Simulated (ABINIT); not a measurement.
# What self-consistency adds to GW gaps

How far do iterated schemes move the gap beyond G0W0, and is the step the same for all crystals?

Gaps and energies not marked as measured are computed: ABINIT 10.8.3, plane waves, norm-conserving files.

### Step 1. Method

Loops that did not settle are left out of this table. Each loop was run until the gap settled to 0.01 to 0.02 eV. evGW0 updates the levels in G alone, evGW those in G and W, QSGW levels and orbitals. Where a scheme ran at other bands or cutoff, its change from its own G0W0 step is added to the G0W0 column.

One of the inputs, for PtSe2 (P-3m1):

```
acell 3*1.0 Angstrom
rprim 
  3.717306547987 0.000000000003 0.000000000000
  -1.858653273996 3.219281904210 0.000000000000
  0.000000000000 0.000000000000 5.820074020000
ntypat 2
znucl 78 34
natom 3
typat 1 2 2
xred 
  0.000000000000 0.000000000000 0.000000000000
  0.666666666667 0.333333333333 0.774611840000
  0.333333333333 0.666666666667 0.225388160000
pp_dirpath "pseudos"
pseudos "Pt.upf, Se.upf"
ecut 48
ngkpt 3 3 2
nshiftk 1
shiftk 0 0 0
kptopt 1
chksymbreak 0
istwfk *1
occopt 1
irdwfk 1
optdriver 4
nband 146
gwcalctyp 0
ecutsigx 48
symsigma 1
nkptgw 3
kptgw 
  0.0000000000 0.0000000000 0.0000000000
  0.3333333333 0.3333333333 0.0000000000
  0.3333333333 0.0000000000 0.5000000000
bdgw 
  31 35
  32 35
  32 35
ecuteps 5
irdscr 1
ppmodel 1
indata_prefix "in"
outdata_prefix "out"
tmpdata_prefix "tmp"
```

### Step 2. The crystals

```csv
crystal,space group,atoms,Å³/atom,start,mesh,bands,screening cutoff (eV)
PtSe2 (P-3m1),P-3m1,3,23.2,PBE,3×3×2,146,136.1
K2Se (Fm-3m),Fm-3m,3,37.7,LDA,2×2×2,95,106.1
ZrSe2 (P-3m1),P-3m1,3,25.2,PBE,3×3×2,227,163.3
"Diamond (Fd-3m, 2 atoms a cell)",Fd-3m,2,5.7,LDA,6×6×6,33,130.6
BaF2 (Frankdicksonite),Fm-3m,3,19.9,LDA,4×4×4,67,106.1
SnS2 (P-3m1),P-3m1,3,22.6,PBE,3×3×2,194,163.3
AgBr (F-43m),F-43m,2,30.4,LDA,4×4×4,69,106.1
```

### Step 3. Gaps on the mesh

In eV.

```csv
crystal,start,G0W0,evGW0,evGW,QSGW
PtSe2 (P-3m1),0.74,1.54,1.61,1.70,1.49
K2Se (Fm-3m),1.90,3.10,3.28,3.65,3.71
ZrSe2 (P-3m1),0.47,1.04,1.13,1.30,1.08
"Diamond (Fd-3m, 2 atoms a cell)",4.16,5.52,5.68,5.94,5.94
BaF2 (Frankdicksonite),6.43,9.64,10.18,11.11,10.98
SnS2 (P-3m1),1.88,2.76,2.87,3.02,3.04
AgBr (F-43m),0.79,2.06,2.29,2.87,3.00
```

### Step 4. Differences

```csv
treatment,crystals,mean change from G0W0 (eV),least,most,mean change (% of the gap)
evGW0,7,+0.20,+0.07,+0.54,+6
evGW,7,+0.56,+0.16,+1.47,+18
QSGW,7,+0.51,−0.05,+1.34,+14
```

### Step 5. Results

- crystals: 7
- nearest to G0W0: evGW0, +0.20 eV on average
- farthest from G0W0: evGW, +0.56 eV on average

**Reading.** Against G0W0 the mean changes are +0.20 eV (evGW0), +0.56 eV (evGW) and +0.51 eV (QSGW). Updating W usually weakens the screening, since the gap it sees is wider. Relative to its gap, AgBr (F-43m) responds most to QSGW: +0.94 eV on 2.06 eV. For evGW0 the change grows with the gap (correlation 0.88). For evGW the change grows with the gap (correlation 0.81). Vertex terms are left out. For PtSe2: with d states at the gap, one-shot GW leans hard on its start. For AgBr, BaF2, K2Se, PtSe2, SnS2 and ZrSe2: the many-body steps are scalar-relativistic: spin-orbit coupling is not in them. For PtSe2: the runs have no spin polarisation. For a closed low-spin shell that is the natural state; where a d or f shell is open it is a constraint, and the gap is then not the crystal's own. In the updated screening the q = 0 part is built from Kohn-Sham bands under a rigid shift, the other q from the quasiparticle levels.

Measured cost of this study's runs, whether or not they are used above (ABINIT), on shared hosts:

| run | level | formula | atoms | k-mesh | cutoff | bands | screening cutoff | frequencies | hardware | runs | wall time |
| --- | --- | --- | --- | --- | --- | --- | --- | --- | --- | --- | --- |
| SCF | LDA | AgBr; C; K2Se | 2 to 3 | 6×6×6 to 10×10×10 | 37 Ha to 48 Ha | – | – | – | 4 MPI ranks of Arm Neoverse V1 | 4 | 3.6 to 58 s each |
| bands | LDA | AgBr; C; K2Se | 2 to 3 | – | 37 Ha to 48 Ha | – | – | – | 4 MPI ranks of Arm Neoverse V1 | 4 | 3 s to 2 min each |
| states at fixed density | LDA | AgBr; C | 2 | 4×4×4 to 6×6×6 | 37 Ha to 39 Ha | 51 to 66 | – | – | 4 MPI ranks of Arm Neoverse V1 | 3 | 4.5 to 12 s each |
| screening | LDA | AgBr; C; K2Se | 2 to 3 | 2×2×2 to 6×6×6 | 37 Ha to 48 Ha | 46 to 95 | 3.2 Ha to 9.7 Ha | plasmon pole | 4 MPI ranks of Arm Neoverse V1 | 4 | 8.6 to 18 s each |
| G0W0 self-energy | LDA | AgBr; C; K2Se | 2 to 3 | 2×2×2 to 6×6×6 | 37 Ha to 48 Ha | 46 to 95 | 3.2 Ha to 9.7 Ha | plasmon pole | 4 MPI ranks of Arm Neoverse V1 | 4 | 3.6 to 8.7 s each |
| QSGW self-energy, one cycle | LDA | AgBr; C | 2 | 4×4×4 to 6×6×6 | 37 Ha to 39 Ha | 46 to 47 | 3.2 Ha to 9.7 Ha | plasmon pole | 4 MPI ranks of Arm Neoverse V1 | 13 | 1.8 to 2.4 min each |
| screening, one cycle | LDA | AgBr; C; K2Se | 2 to 3 | 2×2×2 to 6×6×6 | 37 Ha to 48 Ha | 46 to 95 | 3.2 Ha to 9.7 Ha | plasmon pole | 4 MPI ranks of Arm Neoverse V1 | 34 | 1.6 to 12 s each |
| SCF | LDA | AgBr; K2Se | 2 to 3 | 6×6×6 | 39 Ha to 48 Ha | – | – | – | 8 MPI ranks of Arm Neoverse V1 | 2 | 9 to 34 s each |
| bands | LDA | AgBr; K2Se | 2 to 3 | – | 39 Ha to 48 Ha | – | – | – | 8 MPI ranks of Arm Neoverse V1 | 2 | 12 to 77 s each |
| states at fixed density | LDA | AgBr; K2Se | 2 to 3 | 2×2×2 to 4×4×4 | 39 Ha to 48 Ha | 73 to 75 | – | – | 8 MPI ranks of Arm Neoverse V1 | 2 | 12 to 26 s each |
| screening | LDA | AgBr; K2Se | 2 to 3 | 2×2×2 to 4×4×4 | 39 Ha to 48 Ha | 67 to 69 | 3.2 Ha to 3.9 Ha | plasmon pole | 8 MPI ranks of Arm Neoverse V1 | 2 | 7.3 to 12 s each |
| G0W0 self-energy | LDA | AgBr; K2Se | 2 to 3 | 2×2×2 to 4×4×4 | 39 Ha to 48 Ha | 67 to 69 | 3.2 Ha to 3.9 Ha | plasmon pole | 8 MPI ranks of Arm Neoverse V1 | 2 | 3.6 to 5.1 s each |
| evGW0 self-energy, one cycle | LDA | AgBr | 2 | 4×4×4 | 39 Ha | 69 | 3.9 Ha | plasmon pole | 8 MPI ranks of Arm Neoverse V1 | 3 | 49 to 50 s each |
| screening, one cycle | LDA | AgBr; K2Se | 2 to 3 | 2×2×2 to 4×4×4 | 39 Ha to 48 Ha | 67 to 69 | 3.2 Ha to 3.9 Ha | plasmon pole | 8 MPI ranks of Arm Neoverse V1 | 18 | 4 to 11 s each |
| evGW self-energy, one cycle | LDA | AgBr | 2 | 4×4×4 | 39 Ha | 69 | 3.9 Ha | plasmon pole | 8 MPI ranks of Arm Neoverse V1 | 4 | 49 to 51 s each |
| SCF | PBE | SnS2 | 3 | 6×6×4 | 38 Ha | – | – | – | 4 MPI ranks of Intel Xeon Platinum 8488C (Sapphire Rapids) | 1 | 26 s |
| bands | PBE | SnS2 | 3 | – | 38 Ha | – | – | – | 4 MPI ranks of Intel Xeon Platinum 8488C (Sapphire Rapids) | 1 | 37 s |
| states at fixed density | PBE | SnS2 | 3 | 3×3×2 | 38 Ha | 139 | – | – | 4 MPI ranks of Intel Xeon Platinum 8488C (Sapphire Rapids) | 1 | 54 s |
| screening | PBE | SnS2 | 3 | 3×3×2 | 38 Ha | 127 | 5 Ha | plasmon pole | 4 MPI ranks of Intel Xeon Platinum 8488C (Sapphire Rapids) | 1 | 25 s |
| G0W0 self-energy | PBE | SnS2 | 3 | 3×3×2 | 38 Ha | 127 | 5 Ha | plasmon pole | 4 MPI ranks of Intel Xeon Platinum 8488C (Sapphire Rapids) | 1 | 10 s |
| QSGW self-energy, one cycle | PBE | SnS2 | 3 | 3×3×2 | 38 Ha | 127 | 5 Ha | plasmon pole | 4 MPI ranks of Intel Xeon Platinum 8488C (Sapphire Rapids) | 5 | 91 to 99 s each |
| screening, one cycle | PBE | SnS2 | 3 | 3×3×2 | 38 Ha | 127 | 5 Ha | plasmon pole | 4 MPI ranks of Intel Xeon Platinum 8488C (Sapphire Rapids) | 8 | 9.9 to 18 s each |
| SCF | PBE | SnS2 | 3 | 6×6×4 | 38 Ha | – | – | – | 8 MPI ranks of Intel Xeon Platinum 8259CL at 2.50GHz (Skylake/Cascade Lake) | 1 | 24 s |
| bands | PBE | SnS2 | 3 | – | 38 Ha | – | – | – | 8 MPI ranks of Intel Xeon Platinum 8259CL at 2.50GHz (Skylake/Cascade Lake) | 1 | 34 s |
| states at fixed density | PBE | SnS2 | 3 | 3×3×2 | 38 Ha | 202 | – | – | 8 MPI ranks of Intel Xeon Platinum 8259CL at 2.50GHz (Skylake/Cascade Lake) | 1 | 1.7 min |
| screening | PBE | SnS2 | 3 | 3×3×2 | 38 Ha | 194 | 6 Ha | plasmon pole | 8 MPI ranks of Intel Xeon Platinum 8259CL at 2.50GHz (Skylake/Cascade Lake) | 1 | 30 s |
| G0W0 self-energy | PBE | SnS2 | 3 | 3×3×2 | 38 Ha | 194 | 6 Ha | plasmon pole | 8 MPI ranks of Intel Xeon Platinum 8259CL at 2.50GHz (Skylake/Cascade Lake) | 1 | 15 s |
| evGW0 self-energy, one cycle | PBE | SnS2 | 3 | 3×3×2 | 38 Ha | 194 | 6 Ha | plasmon pole | 8 MPI ranks of Intel Xeon Platinum 8259CL at 2.50GHz (Skylake/Cascade Lake) | 4 | 81 to 91 s each |
| screening, one cycle | PBE | SnS2 | 3 | 3×3×2 | 38 Ha | 194 | 6 Ha | plasmon pole | 8 MPI ranks of Intel Xeon Platinum 8259CL at 2.50GHz (Skylake/Cascade Lake) | 4 | 12 to 23 s each |
| evGW self-energy, one cycle | PBE | SnS2 | 3 | 3×3×2 | 38 Ha | 194 | 6 Ha | plasmon pole | 8 MPI ranks of Intel Xeon Platinum 8259CL at 2.50GHz (Skylake/Cascade Lake) | 2 | 80 to 84 s each |
| SCF | LDA | BaF2; C | 2 to 3 | 6×6×6 to 10×10×10 | 36 Ha to 37 Ha | – | – | – | 4 MPI ranks of Arm Neoverse V2 | 3 | 3 to 9.7 s each |
| bands | LDA | BaF2; C | 2 to 3 | – | 36 Ha to 37 Ha | – | – | – | 4 MPI ranks of Arm Neoverse V2 | 3 | 2.4 to 13 s each |
| states at fixed density | LDA | BaF2; C | 2 to 3 | 4×4×4 to 6×6×6 | 36 Ha to 37 Ha | 30 to 73 | – | – | 4 MPI ranks of Arm Neoverse V2 | 3 | 3.8 to 13 s each |
| screening | LDA | BaF2; C | 2 to 3 | 4×4×4 to 6×6×6 | 36 Ha to 37 Ha | 22 to 67 | 3.2 Ha to 4 Ha | plasmon pole | 4 MPI ranks of Arm Neoverse V2 | 3 | 3 to 14 s each |
| G0W0 self-energy | LDA | BaF2; C | 2 to 3 | 4×4×4 to 6×6×6 | 36 Ha to 37 Ha | 22 to 67 | 3.2 Ha to 4 Ha | plasmon pole | 4 MPI ranks of Arm Neoverse V2 | 3 | 1.5 to 6.1 s each |
| QSGW self-energy, one cycle | LDA | BaF2; C | 2 to 3 | 4×4×4 to 6×6×6 | 36 Ha to 37 Ha | 22 to 46 | 3.2 Ha to 4 Ha | plasmon pole | 4 MPI ranks of Arm Neoverse V2 | 12 | 31 to 63 s each |
| screening, one cycle | LDA | BaF2; C | 2 to 3 | 4×4×4 to 6×6×6 | 36 Ha to 37 Ha | 22 to 67 | 3.2 Ha to 4 Ha | plasmon pole | 4 MPI ranks of Arm Neoverse V2 | 28 | 1.2 to 12 s each |
| evGW0 self-energy, one cycle | LDA | BaF2 | 3 | 4×4×4 | 36 Ha | 67 | 3.9 Ha | plasmon pole | 4 MPI ranks of Arm Neoverse V2 | 3 | 63 s each |
| evGW self-energy, one cycle | LDA | BaF2 | 3 | 4×4×4 | 36 Ha | 67 | 3.9 Ha | plasmon pole | 4 MPI ranks of Arm Neoverse V2 | 4 | 63 s each |
| evGW0 self-energy, one cycle | LDA | C; K2Se | 2 to 3 | 2×2×2 to 6×6×6 | 37 Ha to 48 Ha | 58 to 95 | 3.9 Ha to 9 Ha | plasmon pole | 4 MPI ranks of Arm Neoverse V1 | 6 | 18 s to 1.7 min each |
| evGW self-energy, one cycle | LDA | C; K2Se | 2 to 3 | 2×2×2 to 6×6×6 | 37 Ha to 48 Ha | 58 to 95 | 3.9 Ha to 9 Ha | plasmon pole | 4 MPI ranks of Arm Neoverse V1 | 6 | 18 s to 1.7 min each |
| SCF | LDA | C | 2 | 10×10×10 | 37 Ha | – | – | – | 4 MPI ranks of Intel Xeon Platinum 8488C (Sapphire Rapids) | 1 | 2.9 s |
| bands | LDA | C | 2 | – | 37 Ha | – | – | – | 4 MPI ranks of Intel Xeon Platinum 8488C (Sapphire Rapids) | 1 | 2.4 s |
| states at fixed density | LDA | C | 2 | 6×6×6 | 37 Ha | 41 | – | – | 4 MPI ranks of Intel Xeon Platinum 8488C (Sapphire Rapids) | 1 | 3.1 s |
| screening | LDA | C | 2 | 6×6×6 | 37 Ha | 33 | 4.8 Ha | plasmon pole | 4 MPI ranks of Intel Xeon Platinum 8488C (Sapphire Rapids) | 1 | 4.1 s |
| G0W0 self-energy | LDA | C | 2 | 6×6×6 | 37 Ha | 33 | 4.8 Ha | plasmon pole | 4 MPI ranks of Intel Xeon Platinum 8488C (Sapphire Rapids) | 1 | 2 s |
| evGW0 self-energy, one cycle | LDA | C | 2 | 6×6×6 | 37 Ha | 33 | 4.8 Ha | plasmon pole | 4 MPI ranks of Intel Xeon Platinum 8488C (Sapphire Rapids) | 3 | 19 s each |
| screening, one cycle | LDA | C | 2 | 6×6×6 | 37 Ha | 33 | 4.8 Ha | plasmon pole | 4 MPI ranks of Intel Xeon Platinum 8488C (Sapphire Rapids) | 6 | 1.5 to 4.1 s each |
| evGW self-energy, one cycle | LDA | C | 2 | 6×6×6 | 37 Ha | 33 | 4.8 Ha | plasmon pole | 4 MPI ranks of Intel Xeon Platinum 8488C (Sapphire Rapids) | 3 | 19 s each |
| SCF | PBE | ZrSe2; PtSe2 | 3 | 6×6×4 | 48 Ha | – | – | – | 4 MPI ranks of Arm Neoverse V1 | 2 | 86 s to 2 min each |
| bands | PBE | ZrSe2; PtSe2 | 3 | – | 48 Ha | – | – | – | 4 MPI ranks of Arm Neoverse V1 | 2 | 1.8 to 2.5 min each |
| states at fixed density | PBE | ZrSe2; PtSe2 | 3 | 3×3×2 | 48 Ha | 166 to 235 | – | – | 4 MPI ranks of Arm Neoverse V1 | 2 | 1.7 to 3.8 min each |
| screening | PBE | ZrSe2; PtSe2 | 3 | 3×3×2 | 48 Ha | 152 to 215 | 5 Ha to 6 Ha | plasmon pole | 4 MPI ranks of Arm Neoverse V1 | 2 | 60 s to 1.9 min each |
| G0W0 self-energy | PBE | ZrSe2; PtSe2 | 3 | 3×3×2 | 48 Ha | 152 to 215 | 5 Ha to 6 Ha | plasmon pole | 4 MPI ranks of Arm Neoverse V1 | 2 | 17 to 34 s each |
| QSGW self-energy, one cycle | PBE | ZrSe2 | 3 | 3×3×2 | 48 Ha | 152 | 5 Ha | plasmon pole | 4 MPI ranks of Arm Neoverse V1 | 6 | 3 to 3.3 min each |
| screening, one cycle | PBE | ZrSe2; PtSe2 | 3 | 3×3×2 | 48 Ha | 152 to 215 | 5 Ha to 6 Ha | plasmon pole | 4 MPI ranks of Arm Neoverse V1 | 14 | 28 to 62 s each |
| SCF | PBE | ZrSe2 | 3 | 6×6×4 | 48 Ha | – | – | – | 8 MPI ranks of Arm Neoverse N1 | 1 | 91 s |
| bands | PBE | ZrSe2 | 3 | – | 48 Ha | – | – | – | 8 MPI ranks of Arm Neoverse N1 | 1 | 1.9 min |
| states at fixed density | PBE | ZrSe2 | 3 | 3×3×2 | 48 Ha | 249 | – | – | 8 MPI ranks of Arm Neoverse N1 | 1 | 3.8 min |
| screening | PBE | ZrSe2 | 3 | 3×3×2 | 48 Ha | 227 | 6 Ha | plasmon pole | 8 MPI ranks of Arm Neoverse N1 | 1 | 2.9 min |
| G0W0 self-energy | PBE | ZrSe2 | 3 | 3×3×2 | 48 Ha | 227 | 6 Ha | plasmon pole | 8 MPI ranks of Arm Neoverse N1 | 1 | 38 s |
| evGW0 self-energy, one cycle | PBE | ZrSe2 | 3 | 3×3×2 | 48 Ha | 227 | 6 Ha | plasmon pole | 8 MPI ranks of Arm Neoverse N1 | 3 | 3.7 to 3.9 min each |
| screening, one cycle | PBE | ZrSe2 | 3 | 3×3×2 | 48 Ha | 227 | 6 Ha | plasmon pole | 8 MPI ranks of Arm Neoverse N1 | 6 | 43 s to 1.9 min each |
| evGW self-energy, one cycle | PBE | ZrSe2 | 3 | 3×3×2 | 48 Ha | 227 | 6 Ha | plasmon pole | 8 MPI ranks of Arm Neoverse N1 | 3 | 3.6 min each |
| QSGW self-energy, one cycle | LDA | K2Se | 3 | 2×2×2 | 48 Ha | 67 | 3.2 Ha | plasmon pole | 8 MPI ranks of Arm Neoverse V1 | 6 | 11 s each |
| states at fixed density | LDA | K2Se | 3 | 2×2×2 | 48 Ha | 103 | – | – | 3 MPI ranks of Arm Neoverse V1 | 1 | 46 s |
| evGW0 self-energy, one cycle | PBE | PtSe2 | 3 | 3×3×2 | 48 Ha | 215 | 6 Ha | plasmon pole | 4 MPI ranks of Arm Neoverse V1 | 4 | 3.6 to 3.7 min each |
| evGW self-energy, one cycle | PBE | PtSe2 | 3 | 3×3×2 | 48 Ha | 215 | 6 Ha | plasmon pole | 4 MPI ranks of Arm Neoverse V1 | 2 | 3.6 min each |
| SCF | PBE | PtSe2 | 3 | 6×6×4 | 48 Ha | – | – | – | 8 MPI ranks of AMD EPYC 9R45 (Zen 5) | 1 | 31 s |
| bands | PBE | PtSe2 | 3 | – | 48 Ha | – | – | – | 8 MPI ranks of AMD EPYC 9R45 (Zen 5) | 1 | 44 s |
| states at fixed density | PBE | PtSe2 | 3 | 3×3×2 | 48 Ha | 235 | – | – | 6 MPI ranks of AMD EPYC 9R45 (Zen 5) | 1 | 76 s |
| screening | PBE | PtSe2 | 3 | 3×3×2 | 48 Ha | 215 | 6 Ha | plasmon pole | 8 MPI ranks of AMD EPYC 9R45 (Zen 5) | 1 | 26 s |
| G0W0 self-energy | PBE | PtSe2 | 3 | 3×3×2 | 48 Ha | 215 | 6 Ha | plasmon pole | 8 MPI ranks of AMD EPYC 9R45 (Zen 5) | 1 | 13 s |
| evGW0 self-energy, one cycle | PBE | PtSe2 | 3 | 3×3×2 | 48 Ha | 215 | 6 Ha | plasmon pole | 8 MPI ranks of AMD EPYC 9R45 (Zen 5) | 4 | 61 to 72 s each |
| screening, one cycle | PBE | PtSe2 | 3 | 3×3×2 | 48 Ha | 215 | 6 Ha | plasmon pole | 8 MPI ranks of AMD EPYC 9R45 (Zen 5) | 4 | 11 to 12 s each |
| evGW self-energy, one cycle | PBE | PtSe2 | 3 | 3×3×2 | 48 Ha | 215 | 6 Ha | plasmon pole | 8 MPI ranks of AMD EPYC 9R45 (Zen 5) | 2 | 61 to 63 s each |
| SCF | PBE | PtSe2 | 3 | 6×6×4 | 48 Ha | – | – | – | 8 MPI ranks of Intel Xeon 6975P-C (Granite Rapids) | 1 | 36 s |
| bands | PBE | PtSe2 | 3 | – | 48 Ha | – | – | – | 8 MPI ranks of Intel Xeon 6975P-C (Granite Rapids) | 1 | 51 s |
| states at fixed density | PBE | PtSe2 | 3 | 3×3×2 | 48 Ha | 160 | – | – | 8 MPI ranks of Intel Xeon 6975P-C (Granite Rapids) | 1 | 37 s |
| screening | PBE | PtSe2 | 3 | 3×3×2 | 48 Ha | 146 | 5 Ha | plasmon pole | 8 MPI ranks of Intel Xeon 6975P-C (Granite Rapids) | 1 | 25 s |
| G0W0 self-energy | PBE | PtSe2 | 3 | 3×3×2 | 48 Ha | 146 | 5 Ha | plasmon pole | 8 MPI ranks of Intel Xeon 6975P-C (Granite Rapids) | 1 | 8 s |
| QSGW self-energy, one cycle | PBE | PtSe2 | 3 | 3×3×2 | 48 Ha | 146 | 5 Ha | plasmon pole | 8 MPI ranks of Intel Xeon 6975P-C (Granite Rapids) | 6 | 40 to 42 s each |
| screening, one cycle | PBE | PtSe2 | 3 | 3×3×2 | 48 Ha | 146 | 5 Ha | plasmon pole | 8 MPI ranks of Intel Xeon 6975P-C (Granite Rapids) | 10 | 12 to 15 s each |

Each time is that of one step. Some steps read the files of earlier runs, which need not all be listed here.

[Logs are printed without paths, hosts, clocks, repeated set-up lines and the standing remarks that a program may print on its own settings, such as how far it seeks lower states.]

[Left out beforehand: crystals with runaway screening, known faults of the files or negative or very small gaps, and measured values struck by readers.]

[Hosts, paths, dates, database ids (printed as entryN), source tags and the programs' standing remarks are cut or masked in the printed files.]
